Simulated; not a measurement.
# AlN (F-43m): Al_i (6-fold void), q = +1

Aim: the structure, spin and electronic states of Al_i (6-fold void) in AlN (F-43m) with charge +1. The model is a cell of 54 host atoms with 1 Al put in.

Method: plane-wave PAW DFT, r2SCAN; relaxation and single points of a defect supercell at fixed charge in a uniform background.

**1. Starting point**

The cell holds 55 atoms: 28 Al and 27 N. Its edges and angles: a = 9.269 Å, b = 9.269 Å, c = 9.269 Å, α = 60.0°, β = 60.0°, γ = 60.0°. It derives from AlN (space group F-43m). Nearest the centre at fractional (0.875, 0.208, 0.208): Al55 at 0.00 Å, N2 at 1.81 Å, Al3 at 1.81 Å, Al7 at 1.81 Å, N44 at 1.81 Å, N40 at 1.81 Å, Al45 at 1.81 Å, N38 at 2.84 Å. The cell carries charge +1.

As a file:

```xyz
55
Lattice="0.0000 6.5542 6.5542 6.5542 0.0000 6.5542 6.5542 6.5542 0.0000" Properties=species:S:1:pos:R:3 pbc="T T T"
Al    0.0000    0.0000    0.0000
N     1.0924    1.0924    1.0924
Al    2.1847    2.1847    0.0000
N     3.2771    3.2771    1.0924
Al    4.3695    4.3695    0.0000
N     5.4618    5.4618    1.0924
Al    2.1847    0.0000    2.1847
N     3.2771    1.0924    3.2771
Al    4.3695    2.1847    2.1847
N     5.4618    3.2771    3.2771
Al    6.5542    4.3695    2.1847
N     7.6466    5.4618    3.2771
Al    4.3695    0.0000    4.3695
N     5.4618    1.0924    5.4618
Al    6.5542    2.1847    4.3695
N     7.6466    3.2771    5.4618
Al    8.7389    4.3695    4.3695
N     9.8313    5.4618    5.4618
Al    0.0000    2.1847    2.1847
N     1.0924    3.2771    3.2771
Al    2.1847    4.3695    2.1847
N     3.2771    5.4618    3.2771
Al    4.3695    6.5542    2.1847
N     5.4618    7.6466    3.2771
Al    2.1847    2.1847    4.3695
N     3.2771    3.2771    5.4618
Al    4.3695    4.3695    4.3695
N     5.4618    5.4618    5.4618
Al    6.5542    6.5542    4.3695
N     7.6466    7.6466    5.4618
Al    4.3695    2.1847    6.5542
N     5.4618    3.2771    7.6466
Al    6.5542    4.3695    6.5542
N     7.6466    5.4618    7.6466
Al    8.7389    6.5542    6.5542
N     9.8313    7.6466    7.6466
Al    0.0000    4.3695    4.3695
N     1.0924    5.4618    5.4618
Al    2.1847    6.5542    4.3695
N     3.2771    7.6466    5.4618
Al    4.3695    8.7389    4.3695
N     5.4618    9.8313    5.4618
Al    2.1847    4.3695    6.5542
N     3.2771    5.4618    7.6466
Al    4.3695    6.5542    6.5542
N     5.4618    7.6466    7.6466
Al    6.5542    8.7389    6.5542
N     7.6466    9.8313    7.6466
Al    4.3695    4.3695    8.7389
N     5.4618    5.4618    9.8313
Al    6.5542    6.5542    8.7389
N     7.6466    7.6466    9.8313
Al    8.7389    8.7389    8.7389
N     9.8313    9.8313    9.8313
Al    2.7309    7.1004    7.1004
```

The host's dielectric constants go in as inputs: 4.64 for the electrons alone, 8.51 with the ions, computed on the host (DFPT, PBEsol, on the r2SCAN cell), and a cell off the functional's own equilibrium shifts the ionic part.

The cell's shortest repeat is 9.3 Å.

Spin is on, and the cell's moment is fixed at 2 μB.

**2. Geometry, r2SCAN**

Random displacements of about 0.05 Å break the site symmetry at the start, so that the relaxation can reach a distorted minimum if there is one. Forces are taken at one point at (¼, ¼, ¼). The cell holds 1 electron fewer than the neutral one, with a uniform background that keeps it neutral on the whole. The moment is locked at 2 μB to get this spin state; other moments, where tried, are runs of their own.

File qp1_M2.relax/input.yaml:

```yaml
crystal:
  lattice:
    - [0.0, 2.18472995, 2.18472995]
    - [2.18472995, 0.0, 2.18472995]
    - [2.18472995, 2.18472995, 0.0]
  atoms:
    - { symbol: Al, position: [0.0, 0.0, 0.0] }
    - { symbol: "N", position: [0.25, 0.25, 0.25] }
  supercell: [3, 3, 3]
  defects:
    - { interstitial: { symbol: Al, position: [0.875, 0.208333, 0.208333] } }
total_charge: 1
basis:
  ecutwfc: 500
  xc_grid: 2
hamiltonian:
  xc: r2scan
  pseudopotentials: { kind: paw, paw: { folder: soft_1 } }
kpoints:
  mp_grid: { grid: [1, 1, 1], shift: [0.25, 0.25, 0.25] }
magnetization:
  spin_polarized: true
  initial_magnetization: 2
  spin_locking: { lock_magnetization: hard }
scf:
  occupations: { method: fixed }
  max_iter: 100
output:
  forces: true
  charged_corrections: { epsilon: 4.64, static_epsilon: 8.51 }
relax:
  f_tol: 0.02
  max_steps: 80
  random_displacement: { amplitude: 0.05, seed: 7009 }
checkpoint:
  write: "../qp1_M2.relax.run"
  compress: false
  write_wavefunctions: true
  write_every: 100000
```

On the command line:

```bash
dft run input.yaml --threads 4 --pin off --max-ram 7536MiB --backend cpu --events-out ev --progress --plain --runs-dir out
```

Numbers of over 12 decimals in the logs are rounded to 6 here.

Output:

```text
[... repeated set-up lines and file paths are left out, and long positions are rounded to six places ...]
Warning: This run holds its total moment fixed (magnetization.spin_locking.lock_magnetization: hard) and mixes its density by anderson or broyden (scf.mixing.algorithm, typed or taken by auto). [...]
Engine: dft, aarch64-unknown-linux-gnu
Pseudopotentials: kind: paw
Pseudopotential: Al, paw, valence charge 3, recommended cutoff 500 eV (meta_gga), soft_1/Al.paw
Pseudopotential: N, paw, valence charge 5, recommended cutoff 500 eV (meta_gga), soft_1/N.paw
Functional definition: r2SCAN
  parameter k0 = 0.174
  parameter k1 = 0.065
  parameter a1 = 4.9479
  exchange = r2scan_x(k0 = k0, k1 = k1, a1 = a1)
  correlation = r2scan_c
Crystal: 55 atoms, lattice volume = 563.102 Å³
Basis set: ecut = 500 eV, 14331 PW (Γ), exchange–correlation on 144×144×144 points (8 copies of the dense FFT grid, shifted against one another)
Bands: 165, of which v1, the nominal top of the filled ones, is band 109 counted from 1 (108 counted from 0)
Symmetry: 1 space group operations
k-points: 1
Non-local potential: Al, projectors of the file, l = 0: 2, l = 1: 2, l = 2: 1
Non-local potential: N, projectors of the file, l = 0: 2, l = 1: 2, l = 2: 1
PAW form: soft (Blöchl's): semilocal exchange-correlation on the pseudo side does not see the compensation charge
PAW frozen core: Al, regenerated for the run's functional (the file was generated under x = pbe(κ = 0.804, μ = 0.219515), c = pbe(β = 0.066725))
PAW frozen core: N, regenerated for the run's functional (the file was generated under x = pbe(κ = 0.804, μ = 0.219515), c = pbe(β = 0.066725))
PAW one-centre angular grid: Al, 302 points (default); XC on 160 Gauss nodes
PAW one-centre angular grid: N, 302 points (default); XC on 160 Gauss nodes
Initial density: superposition of atomic densities (chi_scale 0.1, normalization cell, long waves kept (reshape's long-wave potential 0.14 eV rms))
Starting moments: Σ|m| = 2 μB on 55 of 55 sites
Initial wavefunctions: pseudopotential atomic-orbital guess
Functional: x = r2scan, c = r2scan; τ floored in thin density (d = 2e-4 eV/Å³)
SCF iter   1: F=—  HF=-25626.424024 eV  |F-HF|=—  |Δ(HF+E_count)|=         —  Δρ=7.01e-2 (↑6.98e-2 ↓7.01e-2)  dr2=1.35e2  dr2_τ=3.84e0  dr2_m=1.92e-1  M=2.000 μB ∫|m|=2.005 μB  β_m=1.20  ethr=3.10e-3  ⟨swp⟩=5.0  Hψ=1150  notcnv=0  defer=106
preconditioner: auto → Resta (q_TF=auto, 2.329 Å⁻¹)  ε∞=3.3  [insulator: Δε(μ)=0.492 eV  Ē_g=15.217 eV  n_scr=112 (ndim 8)  ℏωp=23.1 eV  f_vac=0.000  ε∞_Penn≈3.3]
spin=Collinear: Resta preconditioning applied to the charge; magnetization (m = ρ↑ − ρ↓) channel mixes plain (no charge-response kernel on spin).
SCF iter   2: F=—  HF=-25599.978564 eV  |F-HF|=—  |Δ(HF+E_count)|=    2.64e1  Δρ=3.62e-2 (↑3.62e-2 ↓3.60e-2)  dr2=3.72e1  dr2_τ=3.00e-1  dr2_m=1.12e-2  M=2.000 μB ∫|m|=2.132 μB  β_m=1.20  ethr=3.10e-3  ⟨swp⟩=3.0  Hψ=579  notcnv=0  defer=106  κ⁻¹=1.0e0(r=1)
SCF iter   3: F=—  HF=-25595.167303 eV  |F-HF|=—  |Δ(HF+E_count)|=    4.81e0  Δρ=1.82e-2 (↑1.82e-2 ↓1.81e-2)  dr2=4.93e0  dr2_τ=4.88e-2  dr2_m=1.11e-2  M=2.000 μB ∫|m|=2.188 μB  β_m=1.20  ethr=3.10e-3  ⟨swp⟩=3.0  Hψ=518  notcnv=0  defer=107  κ⁻¹=6.3e-2(r=2)
SCF iter   4: F=—  HF=-25595.627416 eV  |F-HF|=—  |Δ(HF+E_count)|=   4.60e-1  Δρ=1.21e-2 (↑1.21e-2 ↓1.20e-2)  dr2=1.69e0  dr2_τ=2.36e-2  dr2_m=1.90e-3  M=2.000 μB ∫|m|=2.155 μB  β_m=1.20  ethr=2.26e-3  ⟨swp⟩=2.5  Hψ=403  notcnv=0  defer=106  κ⁻¹=7.6e-3(r=3)
SCF iter   5: F=—  HF=-25595.747352 eV  |F-HF|=—  |Δ(HF+E_count)|=   1.20e-1  Δρ=2.53e-3 (↑2.06e-3 ↓2.53e-3)  dr2=1.06e-1  dr2_τ=1.29e-3  dr2_m=2.00e-3  M=2.000 μB ∫|m|=2.128 μB  β_m=1.20  ethr=7.76e-4  ⟨swp⟩=2.0  Hψ=402  notcnv=0  defer=107  κ⁻¹=4.8e-4(r=4)
SCF iter   6: F=—  HF=-25595.770823 eV  |F-HF|=—  |Δ(HF+E_count)|=   2.35e-2  Δρ=9.70e-4 (↑9.70e-4 ↓8.44e-4)  dr2=1.26e-2  dr2_τ=1.73e-4  dr2_m=6.81e-4  M=2.000 μB ∫|m|=2.129 μB  β_m=1.20  ethr=4.85e-5  ⟨swp⟩=3.0  Hψ=456  notcnv=0  defer=108  κ⁻¹=1.8e-4(r=5)
SCF iter   7: F=—  HF=-25595.777895 eV  |F-HF|=—  |Δ(HF+E_count)|=   7.07e-3  Δρ=6.31e-4 (↑6.31e-4 ↓5.50e-4)  dr2=5.36e-3  dr2_τ=6.80e-5  dr2_m=9.51e-5  M=2.000 μB ∫|m|=2.127 μB  β_m=1.20  ethr=5.78e-6  ⟨swp⟩=3.0  Hψ=456  notcnv=0  defer=108  κ⁻¹=3.5e-5(r=6)
SCF iter   8: F=—  HF=-25595.778393 eV  |F-HF|=—  |Δ(HF+E_count)|=   4.98e-4  Δρ=3.62e-4 (↑3.57e-4 ↓3.62e-4)  dr2=1.81e-3  dr2_τ=2.49e-5  dr2_m=1.19e-5  M=2.000 μB ∫|m|=2.125 μB  β_m=1.20  ethr=2.46e-6  ⟨swp⟩=2.0  Hψ=552  notcnv=0  defer=108  κ⁻¹=1.3e-5(r=7)
SCF iter   9: F=—  HF=-25595.778791 eV  |F-HF|=—  |Δ(HF+E_count)|=   3.99e-4  Δρ=1.58e-4 (↑1.58e-4 ↓1.57e-4)  dr2=3.53e-4  dr2_τ=4.30e-6  dr2_m=9.74e-6  M=2.000 μB ∫|m|=2.125 μB  β_m=1.20  ethr=8.31e-7  ⟨swp⟩=2.5  Hψ=426  notcnv=0  defer=108  κ⁻¹=2.3e-6(r=8)
SCF iter  10: F=—  HF=-25595.778922 eV  |F-HF|=—  |Δ(HF+E_count)|=   1.31e-4  Δρ=7.19e-5 (↑7.19e-5 ↓6.89e-5)  dr2=9.88e-5  dr2_τ=8.50e-7  dr2_m=1.87e-6  M=2.000 μB ∫|m|=2.125 μB  β_m=1.20  ethr=1.62e-7  ⟨swp⟩=2.5  Hψ=413  notcnv=0  defer=108  κ⁻¹=1.7e-6(r=8)
SCF iter  11: F=—  HF=-25595.778946 eV  |F-HF|=—  |Δ(HF+E_count)|=   2.38e-5  Δρ=2.92e-5 (↑2.59e-5 ↓2.92e-5)  dr2=1.64e-5  dr2_τ=1.34e-7  dr2_m=3.36e-7  M=2.000 μB ∫|m|=2.124 μB  β_m=1.20  ethr=4.53e-8  ⟨swp⟩=2.5  Hψ=437  notcnv=0  defer=108  κ⁻¹=4.9e-6(r=8)
SCF iter  12: F=—  HF=-25595.778951 eV  |F-HF|=—  |Δ(HF+E_count)|=   5.22e-6  Δρ=1.41e-5 (↑1.29e-5 ↓1.41e-5)  dr2=2.40e-6  dr2_τ=4.95e-8  dr2_m=1.21e-7  M=2.000 μB ∫|m|=2.124 μB  β_m=1.20  ethr=4.59e-9  ⟨swp⟩=4.0  Hψ=776  notcnv=0  κ⁻¹=2.0e-6(r=8)
SCF iter  13: F=-25595.778952 eV  HF=-25595.778952 eV  |F-HF|=1.54e-7  |Δ(HF+E_count)|=   8.21e-7  Δρ=8.33e-6 (↑8.33e-6 ↓7.98e-6)  dr2=8.47e-7  dr2_τ=1.90e-8  dr2_m=1.29e-8  M=2.000 μB ∫|m|=2.124 μB  ethr=1.10e-9  ⟨swp⟩=3.5  Hψ=742  notcnv=0
SCF 1 converged in 13 iterations: F = -25595.778952 eV  dr2 = 8.47e-7
  greatest PAW one-centre occupation: 0.823 electrons in one spin orbital (limit 2), on the N atom at site 43 (counted from 0), in its partial waves of l = 0
relax step   1: F+E_penalty+E_count = -25595.77895163 eV  Δ(F+E_penalty+E_count) = +0.000e0 eV  max|allowed force component| = 1.700e1 eV/Å  Δτ_max = 0.0000 Å  (13 SCF iters, dr2 threshold 1.00e-5 eV, accepted)
[... the SCF cycles and remarks between the steps are left out from here to the last step ...]
relax step   2: F+E_penalty+E_count = -25603.10110310 eV  Δ(F+E_penalty+E_count) = -7.322e0 eV  max|allowed force component| = 7.226e0 eV/Å  Δτ_max = 0.1963 Å  (8 SCF iters, dr2 threshold 1.00e-4 eV, accepted)
[...]
relax step  10: F+E_penalty+E_count = -25607.35674027 eV  Δ(F+E_penalty+E_count) = +1.248e-3 eV  max|allowed force component| = 1.296e-1 eV/Å  Δτ_max = 0.0098 Å  (9 SCF iters, rejected (line search))
SCF iter   1: F=—  HF=-25607.358884 eV  |F-HF|=—  |Δ(HF+E_count)|=         —  Δρ=2.54e-4 (↑2.54e-4 ↓1.88e-4)  dr2=1.08e-3  dr2_τ=7.07e-4  dr2_m=5.54e-5  M=2.000 μB ∫|m|=2.132 μB  β_m=1.20  ethr=4.54e-6  ⟨swp⟩=5.0  Hψ=655  notcnv=0  defer=108
SCF iter   2: F=—  HF=-25607.358979 eV  |F-HF|=—  |Δ(HF+E_count)|=   9.46e-5  Δρ=1.58e-4 (↑1.58e-4 ↓1.42e-4)  dr2=6.58e-4  dr2_τ=1.78e-6  dr2_m=2.20e-6  M=2.000 μB ∫|m|=2.133 μB  β_m=1.20  ethr=4.94e-7  ⟨swp⟩=2.0  Hψ=565  notcnv=0  defer=108  κ⁻¹=1.0e0(r=1)
SCF iter   3: F=—  HF=-25607.358867 eV  |F-HF|=—  |Δ(HF+E_count)|=   1.11e-4  Δρ=9.32e-5 (↑8.38e-5 ↓9.32e-5)  dr2=2.13e-4  dr2_τ=7.68e-7  dr2_m=5.94e-7  M=2.000 μB ∫|m|=2.133 μB  β_m=1.20  ethr=3.02e-7  ⟨swp⟩=2.5  Hψ=425  notcnv=0  defer=100  κ⁻¹=1.6e-1(r=2)
SCF iter   4: F=—  HF=-25607.358839 eV  |F-HF|=—  |Δ(HF+E_count)|=   2.87e-5  Δρ=3.77e-5 (↑3.53e-5 ↓3.77e-5)  dr2=2.84e-5  dr2_τ=2.06e-7  dr2_m=6.43e-7  M=2.000 μB ∫|m|=2.133 μB  β_m=1.20  ethr=9.77e-8  ⟨swp⟩=2.0  Hψ=417  notcnv=0  defer=100  κ⁻¹=1.4e-2(r=3)
SCF iter   5: F=—  HF=-25607.358604 eV  |F-HF|=—  |Δ(HF+E_count)|=   2.34e-4  Δρ=1.94e-5 (↑1.93e-5 ↓1.94e-5)  dr2=8.76e-6  dr2_τ=5.06e-8  dr2_m=3.79e-8  M=2.000 μB ∫|m|=2.133 μB  β_m=1.20  ethr=1.30e-8  ⟨swp⟩=2.0  Hψ=437  notcnv=0  defer=100  κ⁻¹=3.3e-3(r=4)
SCF iter   6: F=—  HF=-25607.358605 eV  |F-HF|=—  |Δ(HF+E_count)|=   3.60e-7  Δρ=7.49e-6 (↑7.49e-6 ↓7.15e-6)  dr2=8.76e-7  dr2_τ=7.24e-9  dr2_m=1.20e-8  M=2.000 μB ∫|m|=2.133 μB  β_m=1.20  ethr=4.02e-9  ⟨swp⟩=2.0  Hψ=414  notcnv=0  defer=100  κ⁻¹=3.8e-4(r=5)
SCF iter   7: F=—  HF=-25607.358605 eV  |F-HF|=—  |Δ(HF+E_count)|=   2.35e-7  Δρ=4.28e-6 (↑4.28e-6 ↓4.10e-6)  dr2=2.95e-7  dr2_τ=2.03e-9  dr2_m=2.54e-9  M=2.000 μB ∫|m|=2.133 μB  β_m=1.20  ethr=4.02e-10  ⟨swp⟩=2.0  Hψ=378  notcnv=0  defer=100  κ⁻¹=1.5e-4(r=6)
SCF iter   8: F=-25607.358605 eV  HF=-25607.358605 eV  |F-HF|=9.63e-9  |Δ(HF+E_count)|=   8.87e-8  Δρ=1.51e-6 (↑1.51e-6 ↓1.47e-6)  dr2=3.98e-8  dr2_τ=3.16e-10  dr2_m=4.34e-10  M=2.000 μB ∫|m|=2.133 μB  ethr=4.59e-11  ⟨swp⟩=3.5  Hψ=776  notcnv=0
SCF 11 converged in 8 iterations: F = -25607.358605 eV  dr2 = 3.98e-8
relax step  11: F+E_penalty+E_count = -25607.35860508 eV  Δ(F+E_penalty+E_count) = -6.168e-4 eV  max|allowed force component| = 1.238e-2 eV/Å  Δτ_max = 0.0041 Å  (8 SCF iters, accepted)
NSCF: frozen V_eff on 1 k-points
the band table was solved once a step of the walk had ended and its energy, with any forces and stress, was formed, with the checks that follow a solve (1952 applications of the Hamiltonian). They found nothing against the state; [...]
iter 1 solved again at ethr=1.83e-11 eV; its pass at ethr=3.10e-3 eV (dr2=3.98e-8 eV) is discarded
SCF iter   1: F=—  HF=-25607.358605 eV  |F-HF|=—  |Δ(HF+E_count)|=         —  Δρ=1.51e-6 (↑1.51e-6 ↓1.47e-6)  dr2=3.98e-8  dr2_τ=3.15e-10  dr2_m=4.33e-10  M=2.000 μB ∫|m|=2.133 μB  β_m=1.20  ethr=1.83e-11  ⟨swp⟩=1.0  Hψ=918  notcnv=0
SCF iter   2: F=-25607.358605 eV  HF=-25607.358605 eV  |F-HF|=8.11e-9  |Δ(HF+E_count)|=   7.53e-9  Δρ=1.08e-6 (↑1.08e-6 ↓1.07e-6)  dr2=2.14e-8  dr2_τ=1.38e-10  dr2_m=2.25e-11  M=2.000 μB ∫|m|=2.133 μB  ethr=1.83e-11  ⟨swp⟩=2.5  Hψ=558  notcnv=0
SCF 12 converged in 2 iterations: F = -25607.358605 eV  dr2 = 2.14e-8
NSCF: frozen V_eff on 1 k-points
the band table was solved once a step of the walk had ended and its energy, with any forces and stress, was formed, with the checks that follow a solve (1265 applications of the Hamiltonian). They found nothing against the state; [...]
SCF converged after 2 iterations
Stability not checked: this state was not tested for a lower state beside it, because the mixer in use, unlike msr1, does not test its closes by its own steps (another_mixer; see scf.mixing.algorithm and scf.lower_state_search)
Magnetization: 2.0000 μB (110.0000 up, 108.0000 down)
Absolute magnetization: 2.1340 μB (∫|ρ↑−ρ↓|, with the PAW one-centre terms)
Spin contamination: 0.0090 ħ² per cell (⟨S²⟩ above its minimum at these occupations)
Per-site moments (μB) at R_I (Å): [(0.00669736, 0.747403), (0.061265, 0.770795), (0.00696217, 0.748827), [... 52 left out ...]
Free energy (F): -25607.358605 eV
Harris-Foulkes:  -25607.358605 eV  (|F-HF|=8.11e-9)
Internal energy: -25607.358605 eV  (E = F + TS)
E sigma→0 (E₀):  -25607.358605 eV
Fermi energy:    11.075131 (↑ 11.075131, ↓ 6.919679) eV
--- Per-component energies (eV) ---
  E_band       = 363.235593
  E_kinetic    = 4302.299460
  E_local      = -5655.067884  (includes V_loc(G=0)·N_el)
  E_nonlocal   = 1187.051340
  E_hartree    = 2119.903966
  E_xc         = -2633.625409
  E_vxc        = -3212.252725  (∫ρ·V_xc dr)
  E_paw        = -16811.366750  (= ΣΔE_a)
  E_vpaw       = -669.629149  (= ΣTr[D̂ρ^β])
  E_aug_tail   = -0.000206  (compensation charges beyond the density's cutoff)
  E_vtau       = 171.026607  (kinetic-family band-sum trace: ∫τ·v_τ [+ j·A + Jᵃ·Aᵃ] dr)
  E_ewald      = -8114.071845
  E_core_change = -2.481276  (= ΣΔE_core)
  E_smearing   = -0.000000  (= −TS)
  E_closure    = 0.000000  (closes the sum)
  E_deformation_potential = 17.640266  (in the stress; not in F)
  Σ components = -25607.358605   (vs F -25607.358605, Δ=0.00e0)
--- Forces (eV/Å), atoms counted from 1 ---
  atom   1  Al     0.00240368     0.00540813    -0.00042855
  atom   2  N     -0.01161574     0.00381717    -0.00560450
  atom   3  Al    -0.00222310    -0.00206919     0.00059018
  [... 3 atoms left out ...]
  atom   7  Al     0.00193732     0.00165320     0.00902005
  [... 30 atoms left out ...]
  atom  38  N     -0.00335225    -0.00458492    -0.00820129
  atom  39  Al     0.00056781     0.00292417     0.01091953
  atom  40  N      0.00519748     0.00376017    -0.00685336
  [... 3 atoms left out ...]
  atom  44  N      0.00293723    -0.00901878    -0.00796635
  atom  45  Al    -0.00323718    -0.00183425     0.00187806
  [... 9 atoms left out ...]
  atom  55  Al    -0.00956408    -0.01280451     0.01169099
  max |Σ_I F_I| component: 2.45e-2 eV/Å
--- Charged-cell corrections in eV (Makov–Payne, q = +1.000 e, ε = 8.510) ---
  F (periodic)     = -25607.358605  (uncorrected; the corrections below are reported, never added to it)
  E_corr1          = +0.295917  (monopole, q²α_M/2εL)
  F Makov-Payne    = -25607.062688  (F + E_corr1; no measured alignment; for a localised charge, not one spread in a band: unchecked)
  no potential alignment in this run, which stands beside a crystal: run the host's input off dft write-host-input, and read the two finished runs by dft place-levels (neither reads a slab, a wire or a sheet, whose cell leaves a vacuum)
--- Band table (eV) ---
  k-point 0 ↑: bands = ["-9.1801", "-8.3159", "-7.9531", "-7.8961", [... 157 left out ...] "18.6673", "18.6928", "18.8671", "18.8996"]
  k-point 0 ↓: bands = ["-9.0621", "-8.2635", "-7.8500", "-7.8450", [... 157 left out ...] "18.7961", "18.8038", "18.9476", "19.0204"]
--- Relaxed structure (11 steps of the walk, 10 accepted, 0 SCFs on fresh bases) ---
  F+E_penalty+E_count = -25607.35860508 eV   max|allowed force component| = 1.238e-2 eV/Å
  atoms:
    - { symbol: Al, position: [0.017514, -0.010361, -0.016675] }
    - { symbol: N, position: [0.085162, 0.073277, 0.088956] }
    - { symbol: Al, position: [0.018199, -0.009885, 0.345894] }
    [... 3 atoms left out ...]
    - { symbol: Al, position: [0.013134, 0.347370, -0.011157] }
    [... 30 atoms left out ...]
    - { symbol: N, position: [0.750764, 0.084998, 0.093742] }
    - { symbol: Al, position: [0.650656, -0.015097, 0.349617] }
    - { symbol: N, position: [0.749811, 0.084039, 0.408737] }
    [... 3 atoms left out ...]
    - { symbol: N, position: [0.739050, 0.419427, 0.088934] }
    - { symbol: Al, position: [0.655892, 0.352442, 0.345889] }
    [... 9 atoms left out ...]
    - { symbol: Al, position: [0.838994, 0.173226, 0.163248] }
```

Elapsed: 3.4 min, on 4 threads of Arm Neoverse V1, shared host; peak memory 1.8 GiB; 13 min of CPU time.

Relaxation path:

```csv
step,energy less that of the first step (eV),largest force component (eV/Å)
1,0.0000,16.9991
2,-7.3222,7.2264
3,-10.0327,1.6538
4,-10.7270,1.3907
5,-11.3048,0.7164
6,-11.4673,0.7806
7,-11.5604,0.3327
8,-11.5776,0.0646
9,-11.5790,0.0359
10,-11.5778,0.1296
11,-11.5797,0.0124
```

Relaxation step 10 was tried and not accepted.

The atoms that moved most (Å, from the sites as typed, ahead of the random displacement, the mean shift of all atoms taken out):

```csv
atom,dx,dy,dz,length
Al55,-0.529,-0.529,-0.466,0.882
Al3,0.014,0.204,0.055,0.212
Al45,0.204,0.014,0.055,0.212
Al39,0.004,0.004,-0.204,0.204
Al1,-0.181,0.008,0.047,0.187
Al43,0.008,-0.181,0.047,0.187
Al7,0.015,0.015,0.178,0.180
N38,0.075,0.076,0.016,0.108
```

The largest force component ends at 0.0124 eV/Å, within the tolerance of 0.02 eV/Å. The energy fell by 11.58 eV, counted from the randomly displaced start.

Neighbours of Al55 at the end:

```csv
atom,distance (Å)
N40,1.862
N38,1.864
N2,1.869
N44,1.869
Al7,2.283
Al3,2.372
Al45,2.372
Al1,2.383
Al43,2.383
```

(Part 1 of 2 ends here.)

[Logs are printed without paths, hosts, clocks, repeated set-up lines and the standing remarks that a program may print on its own settings, such as how far it seeks lower states.]

[Hosts, paths, dates, database ids (printed as entryN), source tags and the programs' standing remarks are cut or masked in the printed files.]

[A defect's name tells the site on which it was built; relaxed atoms can leave that site.]

[For some hosts the program warned that the k-mesh of the response run may be too coarse for force constants and the static dielectric constant; such warnings are not shown here.]
